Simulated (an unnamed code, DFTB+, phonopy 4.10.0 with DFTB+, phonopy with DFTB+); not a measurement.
# SrTl (Pm-3m): a ladder of cost for phonons, part 3 of 3

What does a cheap method lose on the vibrations of SrTl (Pm-3m)?

unnamed code; DFT LDA, scalar-relativistic, plane waves, PAW (first level; the others are named where they enter).

So far, highest frequency (cm⁻¹): step 7 (force constants by phonopy, DFTB+ GFN1-xTB) 124; step 11 (cell volume +37.4 %) 68.4.

The database entry behind the starting cell is an old determination (1933), so it need not match the best structure at ambient conditions.

## Step 12: Side by side: unnamed-code LDA and DFTB+ GFN1-xTB (own cell)

Modes are paired by rank here, not by symmetry.

Worked out from the results:

* root-mean-square difference: 61.82 cm⁻¹
* largest difference: 86.07 cm⁻¹
* root-mean-square difference on the path: 56.2 cm⁻¹
* largest difference on the path: 86.8 cm⁻¹

The 12 of 21 modes that differ most. Frequencies side by side:

```csv
q (reciprocal lattice),mode,unnamed-code LDA (cm⁻¹),DFTB+ GFN1-xTB (own cell) (cm⁻¹)
0 0 0,4,98.9,12.83
0 0 0,5,98.9,12.83
0 0 0,6,98.9,12.83
0 0 0.3333,1,47.24,-14.04
0 0 0.3333,2,47.24,-14.04
0 0 0.3333,4,91.43,12.32
0 0 0.3333,5,91.43,30.27
0 0.3333 0.3333,2,48.21,-12.14
0 0.3333 0.3333,5,112.5,43.36
0 0.3333 0.3333,6,119.4,47.92
0.3333 0.3333 0.3333,4,109.5,37.38
0.3333 0.3333 0.3333,5,112.3,40.11
```

Lines: unnamed-code LDA. Phonon branches along the path, in cm⁻¹:

```csv
point,branch 1,branch 2,branch 3,branch 4,branch 5,branch 6
Γ,0,0,0,99,99,99
halfway,38,38,42,94,94,108
X,56,57,57,87,87,118
halfway,40,45,56,80,109,122
M,30,30,56,72,124,124
halfway,26,46,55,88,102,114
Γ,0,0,0,99,99,99
halfway,43,43,50,100,109,109
R,57,57,57,116,116,116
halfway,39,45,56,103,104,121
X,56,57,57,87,87,118
R,57,57,57,116,116,116
halfway,45,45,57,96,120,120
M,30,30,56,72,124,124
```

The same for DFTB+ GFN1-xTB (own cell):

```csv
point,branch 1,branch 2,branch 3,branch 4,branch 5,branch 6
Γ,0,0,0,13,13,13
X,-17,-17,14,14,41,68
M,-8,8,8,30,46,46
Γ,0,0,0,13,13,13
R,36,36,36,45,45,45
X,-17,-17,14,14,41,68
R,36,36,36,45,45,45
M,-8,8,8,30,46,46
```

The first set of phonon branches as a text plot (rows in cm⁻¹):

```
    121 |       ************                     *********  *****
    115 |     **    **    ***             ********        **
    109 |   **              ***        ****       **       *
    103 | **       *           **   *** **          **      *
     97 |****     *          ********  *             **      *
     90 |    *** *           *       **                **
     84 |       ****        *                            *    *
     78 |           **    **                                   *
     72 |             ****                                      *
     66 |
     60 |                                      ***        **
     54 |     ****************        **   **** ********** ******
     48 |    *    **       ** *      *  ****     *******    **
     42 |   **     **     *  * *        *          ** *
     35 |   *       **   *    *     *  *             *        *
     29 |  *          *******  **     *                        **
     23 |  *                 **      *
     17 | *                    **  **
     11 |**                     ** *
      5 |*                       *
     -1 |                         *
     -7 |
    -13 |
    -20 |
         Γ      X      M          Γ            R         R      M
```

Differences on the mesh leave out the acoustic modes at Γ and count each listed wavevector once.

The largest difference on the solved modes is 86.1 cm⁻¹, 69 % of the first level's highest frequency, between 99 and 13 cm⁻¹ as paired by rank.

## Step 13: Displaced cells, DFTB+ GFN2-xTB

Extended tight binding keeps a minimal basis and fitted matrix elements, to save cost against DFT; its parameters were fitted to molecules.

This step: GFN2-xTB tight binding, periodic (DFTB+ 25.1).

The input, forces.py:

```python
import os
import numpy as np
from ase.io import read, write
from ase.units import Rydberg
from ase.calculators.dftb import Dftb
from glob import glob

def calculator(label):
    return Dftb(label=label, directory=label, kpts={'size': (4, 4, 4), 'gamma': True}, Hamiltonian_='xTB', Hamiltonian_Method='GFN2-xTB', Hamiltonian_SCCTolerance=1e-8, Hamiltonian_MaxSCCIterations=200, Hamiltonian_Filling='Fermi { Temperature [K] = 1160 }', Hamiltonian_Mixer='Broyden { MixingParameter = 0.1 }')

forces = []
for name in sorted(glob('POSCAR-*')):
    atoms = read(name, format='vasp')
    atoms.calc = calculator(name.replace('POSCAR', 'disp'))
    forces.append(atoms.get_forces())
    print(name, 'energy', round(atoms.get_potential_energy(), 6), 'eV  largest force', round(float(abs(forces[-1]).max()), 5), 'eV/A', flush=True)
np.save('forces.npy', np.array(forces))
```

The input, POSCAR:

```
Sr Tl
 1.0000000000000000
     3.9477449423420570    0.0000000000000000    0.0000000000000000
     0.0000000000000000    3.9477449423420570    0.0000000000000000
     0.0000000000000000    0.0000000000000000    3.9477449423420570
 Sr  Tl 
   1   1
Direct
 -0.0000000000000000  0.0000000000000000  0.0000000000000000
  0.5000000000000000  0.5000000000000000  0.5000000000000000
```

The input, displace.py:

```python
import phonopy
from phonopy.interface.calculator import read_crystal_structure, write_supercells_with_displacements
cell, info = read_crystal_structure('POSCAR', interface_mode='vasp')
ph = phonopy.Phonopy(cell, supercell_matrix=[3, 3, 3], primitive_matrix='P')
ph.generate_displacements(distance=0.01)
write_supercells_with_displacements('vasp', ph.supercell, ph.supercells_with_displacements)
ph.save('phonopy_disp.yaml')
print(len(ph.supercells_with_displacements), 'displaced supercells of', len(ph.supercell), 'atoms')
```

Command:

```
$ python displace.py
$ OMP_NUM_THREADS=2 python forces.py
```

Log:

```text
POSCAR-001 energy -1572.04819 eV  largest force 0.0267 eV/A
POSCAR-002 energy -1572.048525 eV  largest force 0.02286 eV/A
```

The largest force components lie between 0.023 and 0.027 eV/Å.

## Step 14: Force constants by phonopy, DFTB+ GFN2-xTB

The input, phonons.py:

```python
import numpy as np
import phonopy

ph = phonopy.load('phonopy_disp.yaml', produce_fc=False, is_nac=False)
f = np.load('forces.npy')
ph.forces = f - f.mean(axis=1, keepdims=True)
ph.produce_force_constants()
ph.symmetrize_force_constants()
ph.run_mesh([3, 3, 3], is_gamma_center=True)
m = ph.get_mesh_dict()
for q, w, x in zip(m['qpoints'], m['weights'], m['frequencies']):
    print('q', np.round(q, 4), 'weight', w, 'THz', np.round(x, 3))
ph.run_mesh([15, 15, 15], is_gamma_center=True)
ph.run_thermal_properties(temperatures=[100, 300], cutoff_frequency=0.05)
for t, F, S, C in zip(*ph.thermal_properties.thermal_properties):
    print(f'T {t:.0f} K  F {F:.3f} kJ/mol  S {S:.3f} J/K/mol  Cv {C:.3f} J/K/mol')
```

Command:

```
$ python phonons.py
```

Log:

```text
<dir> DeprecationWarning: get_mesh_dict() is deprecated. Use the mesh property to access the Mesh result object; its qpoints, weights, frequencies, eigenvectors, and group_velocities attributes replace the dict keys.
  m = ph.get_mesh_dict()
q [0. 0. 0.] weight 1 THz [-0.    -0.     0.     2.343  2.343  2.343]
q [0.3333 0.     0.    ] weight 6 THz [1.064 1.064 1.486 2.23  2.23  3.402]
q [0.3333 0.3333 0.    ] weight 12 THz [0.594 1.589 2.12  2.17  3.029 3.397]
q [0.3333 0.3333 0.3333] weight 8 THz [1.348 1.348 1.956 2.748 2.748 3.045]
T 100 K  F 0.034 kJ/mol  S 52.091 J/K/mol  Cv 43.206 J/K/mol
T 300 K  F -16.256 kJ/mol  S 102.419 J/K/mol  Cv 47.156 J/K/mol
```

Numbers from this step:

| Property | Result |
| --- | --- |
| share of modes beyond 3i cm⁻¹ on the dense interpolated mesh | 0.0439 |
| lowest frequency on the path | -36.80 cm⁻¹ |
| highest optical zone-centre mode (no LO-TO term) | 78.16 cm⁻¹ |
| lowest optical zone-centre mode | 78.16 cm⁻¹ |
| lowest mode on the q mesh (acoustic ones at the zone centre apart) | 19.81 cm⁻¹ |

No LO-TO term; unit eigenvectors of the mass-weighted matrix. The modes at Γ (shares of kinetic energy by element, %):

```csv
mode,frequency (cm⁻¹),symmetry,Sr %,Tl %
1,0.0,T1u,30,70
2,0.0,T1u,30,70
3,0.0,T1u,30,70
4,78.2,T1u,70,30
5,78.2,T1u,70,30
6,78.2,T1u,70,30
```

Frequencies (cm⁻¹) at each irreducible wavevector; negative means imaginary. Frequencies by wavevector:

```csv
q (fractions),star,mode 1,mode 2,mode 3,mode 4,mode 5,mode 6
0 0 0,1,0,0,0,78.16,78.16,78.16
0.3333 0 0,6,35.48,35.48,49.57,74.39,74.39,113.5
0.3333 0.3333 0,12,19.81,53,70.71,72.38,101,113.3
0.3333 0.3333 0.3333,8,44.97,44.97,65.26,91.65,91.65,101.6
```

The thermal lines of the log leave the imaginary modes out and are not taken as results.

The top of the spectrum, reached at another wavevector, goes from 124.1 cm⁻¹ in the first level to 124.0 cm⁻¹ in the same cell, which was relaxed with LDA and not with GFN2-xTB. Between the solved points the interpolation dips to 37i cm⁻¹, which a larger supercell would have to confirm.

## Step 15: The two compared: unnamed-code LDA and DFTB+ GFN2-xTB

Modes are paired by rank here, not by symmetry.

Numbers from this step:

| Property | Result |
| --- | --- |
| root-mean-square difference | 13.59 cm⁻¹ |
| largest difference | 20.74 cm⁻¹ |
| root-mean-square difference on the path | 17.5 cm⁻¹ |
| largest difference on the path | 61 cm⁻¹ |

The 12 of 21 modes that differ most. Frequencies side by side:

```csv
q (reciprocal lattice),mode,unnamed-code LDA (cm⁻¹),DFTB+ GFN2-xTB (cm⁻¹)
0 0 0,4,98.9,78.16
0 0 0,5,98.9,78.16
0 0 0,6,98.9,78.16
0 0 0.3333,1,47.24,35.48
0 0 0.3333,2,47.24,35.48
0 0 0.3333,4,91.43,74.39
0 0 0.3333,5,91.43,74.39
0 0.3333 0.3333,3,53.4,70.71
0 0.3333 0.3333,5,112.5,101
0.3333 0.3333 0.3333,3,50.72,65.26
0.3333 0.3333 0.3333,4,109.5,91.65
0.3333 0.3333 0.3333,5,112.3,91.65
```

Lines: unnamed-code LDA. The phonon branches at the labelled points (cm⁻¹):

```csv
point,branch 1,branch 2,branch 3,branch 4,branch 5,branch 6
Γ,0,0,0,99,99,99
halfway,38,38,42,94,94,108
X,56,57,57,87,87,118
halfway,40,45,56,80,109,122
M,30,30,56,72,124,124
halfway,26,46,55,88,102,114
Γ,0,0,0,99,99,99
halfway,43,43,50,100,109,109
R,57,57,57,116,116,116
halfway,39,45,56,103,104,121
X,56,57,57,87,87,118
R,57,57,57,116,116,116
halfway,45,45,57,96,120,120
M,30,30,56,72,124,124
```

The same for DFTB+ GFN2-xTB:

```csv
point,branch 1,branch 2,branch 3,branch 4,branch 5,branch 6
Γ,0,0,0,78,78,78
X,43,43,55,72,72,124
M,64,66,66,67,110,110
Γ,0,0,0,78,78,78
R,45,45,45,92,92,92
X,43,43,55,72,72,124
R,45,45,45,92,92,92
M,64,66,66,67,110,110
```

The first set of phonon branches as a text plot (rows in cm⁻¹):

```
    121 |      *************                     *********  *****
    114 |     *     **    ***             ********        **
    107 |   **     *        ***       *****       ***      *
    101 |***                 * *******  *           ***     *
     94 |  ***   **          ***    ****              **     *
     87 |     *****         *                          ***    *
     81 |          **      *
     74 |            ******                                    **
     67 |
     60 |                                      **         **
     54 |     ****************        **  ***** *****************
     47 |    *    **       *  *      *  ****      ******    **
     40 |   **     ***    *  * *       **          ****       *
     34 |  *        *** **    *     * *                        **
     27 |  *           ******  **    *
     20 |                    ** *  **
     13 | *                    ***
      7 |*                       * *
      0 |                         *
     -7 |
    -13 |
    -20 |
    -27 |
    -33 |
         Γ      X      M          Γ            R         R      M
```

Differences on the mesh leave out the acoustic modes at Γ and count each listed wavevector once.

The largest difference on the solved modes is 20.7 cm⁻¹, 17 % of the first level's highest frequency, between 99 and 78 cm⁻¹ as paired by rank; along the path, away from Γ and branch by branch, the interpolated bands part by up to 61 cm⁻¹.

## Step 16: The ladder

Results are set side by side.

No LO-TO term in any row. Ladder, by row:

```csv
level,volume (Å³/atom),highest (cm⁻¹),mean of the real modes (cm⁻¹),"deepest imaginary point, path included (cm⁻¹; 0: none)",zero-point energy (eV/cell),CPU time (s)
unnamed-code LDA,30.76,124.1,74.9,0,0.02786,178.9
DFTB+ GFN1-xTB,30.76,123.6,77.2,-15.9,–,–
DFTB+ GFN1-xTB (own cell),42.28,68.4,32.7,-22.6,–,–
DFTB+ GFN2-xTB,30.76,124,72.5,-36.8,–,–
```

The highest mode spans 68.4 to 124.1 cm⁻¹ over the rows.

## Step 17: Outcome

```
space group after relaxation                                                     : Pm-3m
volume per atom                                                                  : 30.8 Å³
highest optical zone-centre mode (no LO-TO term) (first level)                   : 98.9 cm⁻¹
lowest mode on the q mesh (acoustic ones at the zone centre apart) (first level) : 28.1 cm⁻¹
zero-point energy per atom (first level)                                         : 13.9 meV
heat capacity at 300 K (first level)                                             : 24.6 J/(mol atoms K)
highest frequency, unnamed-code LDA                                                    : 124.1 cm⁻¹
highest frequency, DFTB+ GFN1-xTB                                                : 123.6 cm⁻¹
highest frequency, DFTB+ GFN1-xTB (own cell)                                     : 68.4 cm⁻¹
highest frequency, DFTB+ GFN2-xTB                                                : 124 cm⁻¹
```

**Reading.** In the first level's cell, DFTB+ GFN1-xTB misses unnamed-code LDA by 5.2 %, and DFTB+ GFN2-xTB, the farthest, misses it by 11 % of its highest frequency (root mean square). Each in its own relaxed cell, DFTB+ GFN1-xTB misses unnamed-code LDA by 50 % of its highest frequency (root mean square). With unnamed-code LDA, SrTl is stable on the wavevectors solved, and its spectrum reaches 124 cm⁻¹. Imaginary modes count as negative numbers here; near zero a small change of the force constants moves a frequency far, so these shares overstate differences in soft modes and another measure could rank the levels otherwise. Where modes are paired by rank, a crossing of modes can hide larger changes than these shares show. On stability, DFTB+ GFN1-xTB, DFTB+ GFN1-xTB (own cell) and DFTB+ GFN2-xTB disagree with the reference. Fitted and semiempirical models are trusted only near the systems that they were fitted to. These are harmonic frequencies at zero temperature: anharmonic shifts and linewidths and thermal expansion are left out. Spin-orbit coupling is left out, which can matter for the heavy elements here. In a metal the frequencies hang on the k mesh and the smearing, most of all near Kohn anomalies.

[Host names and launcher messages were left out of these logs when they were recorded.]

[Logs are printed without paths, hosts, clocks, repeated set-up lines and the standing remarks that a program may print on its own settings, such as how far it seeks lower states.]

[Hosts, paths, dates, database ids (printed as entryN), source tags and the programs' standing remarks are cut or masked in the printed files.]
